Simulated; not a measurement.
# The substitutional impurity Br_O in ZnO (P6_3mc) at charge −1, part 2 of 2

Wanted: the geometry of Br_O at charge −1 in ZnO (P6_3mc), and the states that it brings. We take a cell of 72 host atoms with 1 O taken out and 1 Br put in.

Plane-wave PAW DFT, r2SCAN; relaxation and single points of a defect supercell at fixed charge in a uniform background.

So far: The structure; Geometry, r2SCAN.

### 3. Single point on the relaxed structure

Level of this step: plane-wave PAW DFT, r2SCAN; single point of a charged defect supercell on the structure relaxed with r2SCAN; PAW set soft_1.

The relaxed structure is kept and the sampling changed to a 2×2×2 shifted mesh. This run also reports how far each state near the gap is spread.

The sampling is now a 2×2×2 shifted mesh.

qm1.point/input.yaml

```yaml
crystal:
  checkpoint: "../qm1.relax.run"
  host: checkpoint
total_charge: -1
basis:
  ecutwfc: 500
  xc_grid: 2
hamiltonian:
  xc: r2scan
  pseudopotentials: { kind: paw, paw: { folder: soft_1 } }
kpoints:
  mp_grid: { grid: [2, 2, 2], shift: [0.5, 0.5, 0.5] }
scf:
  occupations: { method: fermi_dirac, width: 0.01 }
  max_iter: 100
output:
  forces: true
  eigenvalues: true
  charged_corrections:
    epsilon: [5.3, 5.3, 5.34]
    static_epsilon: [10.07, 10.07, 10.93]
    defect_position: [0.555556, 0.444444, 0.439946]
  eigenstates: { localisation: true }
  populations: true
  band_densities: [{ bands: [v1, v1] }, { bands: [c1, c1] }]
  write_density: true
  write_potential: true
  volumetric_format: npy
checkpoint:
  read: "../qm1.relax.run"
  write: "../qm1.point.run"
  compress: false
  write_wavefunctions: false
  write_every: 100000
```

On the command line:

```console
$ dft run input.yaml --threads 4 --pin off --max-ram 15073MiB --backend cpu --events-out ev --progress --plain --runs-dir out
```

Numbers of over 12 decimals in the logs are rounded to 6 here.

Output:

```text
[...]
crystal.checkpoint: the structure is that of <dir>, a `relax` run, at its step 7: its result, under r2scan at a charge of -1 e; 72 atoms read, 0 with a starting moment; crystal.structure_sha256 for this input is
[...]
Crystal: 72 atoms, lattice volume = 850.248 Å³
Basis set: ecut = 500 eV, 21561 PW (Γ), exchange–correlation on 144×144×160 points (8 copies of the dense FFT grid, shifted against one another)
Bands: 397, of which v1, the nominal top of the filled ones, is band 325 counted from 1 (324 counted from 0)
Symmetry: 1 space group operations
[...]
k-points: 4 of 8 (time reversal used)
[...]
Stability of the state it starts from, as read at its close in the unpolarized treatment: not read negative (Ritz values of 1 − χ₀K, real part plus size of imaginary part, from 0.98 to 1.1, by its mixing steps under no symmetry)
[...]
SCF iter   7: F=-142431.319178 eV  HF=-142431.319178 eV  |F-HF|=2.83e-8  |Δ(HF+E_count)|=   6.26e-9  Δρ=3.11e-6  dr2=6.82e-8  dr2_τ=6.16e-9  ethr=1.54e-11  ⟨swp⟩=10.0  Hψ=11312  notcnv=0
SCF 1 converged in 7 iterations: F = -142431.319178 eV  dr2 = 6.82e-8
[...]
SCF converged after 7 iterations
Free energy (F): -142431.319178 eV
[...]
Internal energy: -142431.319178 eV  (E = F + TS)
E sigma→0 (E₀):  -142431.319178 eV
Fermi energy:    10.122759 eV
[...]
--- Forces (eV/Å), atoms counted from 1 ---
  atom   1  Zn    -0.00967495     0.01365145     0.00117722
  atom   2  Zn     0.00492818    -0.00818614     0.01411517
  atom   3  O     -0.00596674    -0.00451175     0.00785621
  [... 7 atoms left out ...]
  atom  11  O      0.00345576     0.02655626     0.00982706
  [... 15 atoms left out ...]
  atom  27  O     -0.03221366    -0.00865264     0.00865047
  [... 2 atoms left out ...]
  atom  30  Zn     0.02337797     0.00740151     0.00790617
  [... 2 atoms left out ...]
  atom  33  Zn     0.00038861     0.00884984    -0.00593587
  [... 1 atom left out ...]
  atom  35  Br    -0.02225433     0.00353668    -0.01245028
  [... 1 atom left out ...]
  atom  37  Zn    -0.00172741     0.00067184     0.01242678
  atom  38  Zn     0.01990490    -0.00740246    -0.00215995
  [... 4 atoms left out ...]
  atom  43  O     -0.02485161    -0.01111215     0.01417408
  [... 18 atoms left out ...]
  atom  62  Zn    -0.00569394    -0.01813927     0.00501368
  [... 10 atoms left out ...]
  max |Σ_I F_I| component: 1.78e-2 eV/Å
[...]
F Makov-Payne    = n/a  (the rows are of the electrons' constant alone; dft place-levels tells what screens the charge)
[...]
--- Band table (eV) ---
[...]
[... further k-points left out ...]
--- Löwdin populations: 72 sites ---
  site symbol       q [e]
     0     Zn     10.5417
     1     Zn     10.5441
     2      O      7.3250
  [... 7 atoms left out ...]
    10      O      7.3254
  [... 15 atoms left out ...]
    26      O      7.3255
  [... 2 atoms left out ...]
    29     Zn     10.5864
  [... 2 atoms left out ...]
    32     Zn     10.5698
  [... 1 atom left out ...]
    34     Br      7.5912
  [... 1 atom left out ...]
    36     Zn     10.5542
    37     Zn     10.5879
  [... 4 atoms left out ...]
    42      O      7.3253
  [... 18 atoms left out ...]
    61     Zn     10.5868
  [... 10 atoms left out ...]
  spilling = 0.009300 (of n_electrons = 650.000000)
--- Band densities, each state counted as filled ---
  window                                       electrons  max residual (eV)  cut levels
  bands: [v1, v1]                               2.000000             2.6e-9           0
  bands: [c1, c1]                               2.000000             1.7e-4           0
```

Elapsed: 3.3 min, on 4 threads of Arm Neoverse V1, shared host; peak memory 7.4 GiB.

In the SCF lines HF is the Harris–Foulkes energy and dr2 the Hartree energy of the density residual, in eV; the loop may stop once dr2 is under the threshold and the program's other checks hold. Hψ counts applications of the Hamiltonian.

Under r2SCAN at a 2×2×2 shifted mesh the largest force component on this structure is 0.04 eV/Å.

From eigenstates.tsv, first k-point; energies on the run's zero. The participation number counts the atoms that a state is spread over, of 72; bands count from 0.

```tsv
spin	band	energy (eV)	occupation	participation	largest share on	share
both	319	6.723	2.00	53.7	O44	0.04
both	320	6.732	2.00	55.0	O31	0.04
both	321	6.742	2.00	56.5	O47	0.04
both	322	6.879	2.00	57.9	O20	0.03
both	323	6.953	2.00	56.7	O23	0.03
both	324	9.739	2.00	70.2	O19	0.02
both	325	10.568	0.00	58.4	O19	0.03
both	326	10.664	0.00	58.8	O40	0.03
both	327	10.925	0.00	67.7	Zn18	0.02
both	328	11.507	0.00	57.5	O52	0.03
both	329	11.590	0.00	57.1	Zn38	0.03
```

Under r2SCAN at the first k-point of a 2×2×2 shifted mesh, the highest filled state is spread over 70 of 72 atoms, and the lowest empty one, 0.83 eV above it, is spread over 58 of 72 atoms.

Valence electrons by atom (Löwdin), nearest atoms first, with the excess over far atoms of the same element, which can also hold differences between inequivalent host sites (the log counts sites from 0):

```tsv
atom	distance from the centre (Å)	electrons	excess
Br35	0.06	7.591	-
Zn30	2.42	10.586	0.034
Zn38	2.43	10.588	0.036
Zn62	2.44	10.587	0.035
Zn33	2.57	10.570	0.018
Zn37	3.26	10.554	0.002
O3	3.26	7.325	-0.003
O27	3.27	7.326	-0.003
```

Smooth density of the highest filled band in the ac plane at fractional y = 0.444, through the centre, with atoms of Zn and O and Br within 0.45 Å of it.

Ten steps, logarithmic in the rise over the least value, from '_' (0.02 × 1e-2 Å⁻³) to '@' (3.43 × 1e-2 Å⁻³), each cell a mean:
```
::==--::==%%%%**::--====::++%%@@##----====::==##%%##--
::----::++@@@@##--::==--..++@@@@##--::----..++%%@@%%--
::----::--****==::--==--::::++**==::--==--::::++**++..
======----::..::--========--::::----======----::..::--
==========------========++++======++==========------==
==----==--++**----------====++##======--------==**====
::::::----====----::::::--====++------::::::----==----
::....--========--......--========--::....::========--
::::::--==++++==--::::::::--====----::..::--==++++==--
------==============--::::::::::::::::----============
========--::::--======::..__________::--====----::::--
--====::..====::::----..__::====--..__::----::--++--..
::----..++@@@@**::....__::==++==++--........--%%@@%%--
..--::..++@@@@##::______::++==__====..______==%%@@%%--
::----..::++++--......__..--======::____....::==++==..
----------::::::--::::..__..::::::......::----::::::--
------====------==--::::..............::--====------==
--::------++**====--::::::::....::::::::::==--++**----
::....::----==----::....----==++----::....::--====----
......::--------::......----++**==--::....::--------::
::::::::--====--::....::--==--------::....::--====----
------------------------============------------------
========--::::::--========----------======----::::::--
======--::----::::==++==--::--==--::======--::----::::
```
Columns run along a (9.7 Å), rows up along c (10.4 Å). Atoms in or near the plane, at fractional coordinates: Zn at (0.22, 0.25), O at (0.22, 0.44), Zn at (0.22, 0.75), O at (0.22, 0.94), Zn at (0.56, 0.19), Br at (0.56, 0.43), Zn at (0.56, 0.75), O at (0.56, 0.95), Zn at (0.89, 0.25), O at (0.89, 0.44), Zn at (0.89, 0.75), O at (0.89, 0.94).

Smooth density of the lowest empty band in the ac plane at fractional y = 0.444, through the centre, with atoms of Zn and O and Br within 0.45 Å of it.

Values in units of 1e-2 Å⁻³, 13 rows by 16 columns, each cell a mean:
```
0.2 0.2 0.5 2.6 0.8 0.1 0.2 0.1 1.5 3.0 0.2 0.3 0.2 0.9 3.1 0.3
0.2 0.2 0.1 0.6 0.2 0.1 0.1 0.1 0.3 0.5 0.1 0.3 0.2 0.3 0.9 0.2
0.3 0.3 0.2 0.1 0.1 0.1 0.1 0.1 0.2 0.3 0.3 0.3 0.3 0.2 0.2 0.3
0.1 0.1 0.2 0.3 0.1 0.1 0.1 0.1 0.2 0.4 0.2 0.1 0.1 0.2 0.4 0.2
0.1 0.1 0.2 0.3 0.2 0.1 0.0 0.1 0.1 0.2 0.1 0.1 0.1 0.4 0.5 0.3
0.3 0.3 0.2 0.1 0.1 0.1 0.0 0.0 0.0 0.0 0.0 0.1 0.3 0.3 0.2 0.2
0.2 0.2 0.3 1.6 0.3 0.1 0.0 0.1 0.2 0.4 0.2 0.1 0.1 0.4 2.2 0.4
0.1 0.1 0.4 2.4 0.4 0.1 0.0 0.1 0.2 0.4 0.3 0.0 0.1 0.4 2.7 0.5
0.2 0.2 0.1 0.1 0.1 0.1 0.0 0.1 0.2 0.2 0.0 0.1 0.2 0.2 0.2 0.2
0.2 0.1 0.2 0.3 0.1 0.1 0.1 0.1 0.0 0.1 0.1 0.1 0.2 0.2 0.5 0.2
0.1 0.1 0.2 0.2 0.2 0.1 0.1 0.1 0.2 0.4 0.2 0.1 0.1 0.2 0.3 0.2
0.2 0.2 0.2 0.2 0.1 0.1 0.1 0.2 0.2 0.3 0.3 0.2 0.2 0.2 0.3 0.2
0.3 0.3 0.1 0.2 0.1 0.1 0.2 0.2 0.2 0.3 0.2 0.4 0.3 0.1 0.2 0.1
```
Columns run along a (9.7 Å), rows up along c (10.4 Å). Atoms in or near the plane, at fractional coordinates: Zn at (0.22, 0.25), O at (0.22, 0.44), Zn at (0.22, 0.75), O at (0.22, 0.94), Zn at (0.56, 0.19), Br at (0.56, 0.43), Zn at (0.56, 0.75), O at (0.56, 0.95), Zn at (0.89, 0.25), O at (0.89, 0.44), Zn at (0.89, 0.75), O at (0.89, 0.94).

Valence density in the ac plane at fractional y = 0.444, through the centre, with atoms of Zn and O and Br within 0.45 Å of it. It is the smooth field of the valence electrons, not physical close to the nuclei.

Values in e/Å³, 13 rows by 16 columns, each cell a mean:
```
 0  0  1  6  3  0  0  1  4  5  1  0  0  2  6  2
 0  0  1  2  1  0  0  0  1  1  0  0  0  1  2  1
 0  0  1  8  2  0  0  0  5  6  0  0  0  2  9  1
 0  0  1 13  4  0  0  0  8 10  1  0  0  2 14  2
 0  0  0  0  0  0  0  0  0  0  0  0  0  0  0  0
 0  0  0  0  0  0  0  0  0  0  0  0  0  0  0  0
 0  0  1  3  1  0  0  0  1  1  1  0  0  1  3  1
 0  0  1  5  2  0  0  1  1  1  1  0  0  2  5  1
 0  0  0  1  1  0  0  0  1  1  0  0  0  0  1  0
 0  0  1 18  6  0  0  0  2  2  0  0  0  4 20  2
 0  0  0  3  1  0  0  1 11 14  1  0  0  1  3  1
 0  0  0  0  0  0  0  0  1  1  0  0  0  0  0  0
 0  0  0  1  0  0  0  0  1  1  0  0  0  0  1  0
```
Columns run along a (9.7 Å), rows up along c (10.4 Å). Atoms in or near the plane, at fractional coordinates: Zn at (0.22, 0.25), O at (0.22, 0.44), Zn at (0.22, 0.75), O at (0.22, 0.94), Zn at (0.56, 0.19), Br at (0.56, 0.43), Zn at (0.56, 0.75), O at (0.56, 0.95), Zn at (0.89, 0.25), O at (0.89, 0.44), Zn at (0.89, 0.75), O at (0.89, 0.94).

### 4. What came out

* charge: −1
* total moment: none, the run has no spin polarisation
* energy gained in the first finished relaxation of this state as set up: 7.14 eV, from the randomly displaced start
* largest displacement from the ideal sites: 0.59 Å
* neighbours of Br35: Zn 2.45, Zn 2.45, Zn 2.45, Zn 2.50, O 3.26, O 3.26, O 3.27, O 3.27, O 3.27, O 3.27, O 3.27, O 3.27, O 3.28 Å
* move of Br35 off its site: 0.06 Å
* highest filled state at the first k-point: spread over 70 of 72 atoms
* lowest empty state at the first k-point: 0.83 eV above it, spread over 58 of 72 atoms

In words: At charge −1 the cell relaxes by 7.14 eV from its start (a figure that depends in part on that start) in its first finished relaxation; after the last one (r2SCAN) atoms stand up to 0.59 Å from the ideal sites; at the first k-point the highest filled state is spread over 70 of 72 atoms and the lowest empty one lies 0.83 eV above it. The energy fell by 7.135 eV from the randomly displaced start; against the sites as typed, Zn33 ends farthest off, by 0.59 Å, once the mean shift is taken out. Keep in mind: r2SCAN makes the gap too small and tends to spread out bound carriers.

[Logs are printed without paths, hosts, clocks, repeated set-up lines and the standing remarks that a program may print on its own settings, such as how far it seeks lower states.]

[Hosts, paths, dates, database ids (printed as entryN), source tags and the programs' standing remarks are cut or masked in the printed files.]

[A defect's name tells the site on which it was built; relaxed atoms can leave that site.]

[For some hosts the program warned that the k-mesh of the response run may be too coarse for force constants and the static dielectric constant; such warnings are not shown here.]
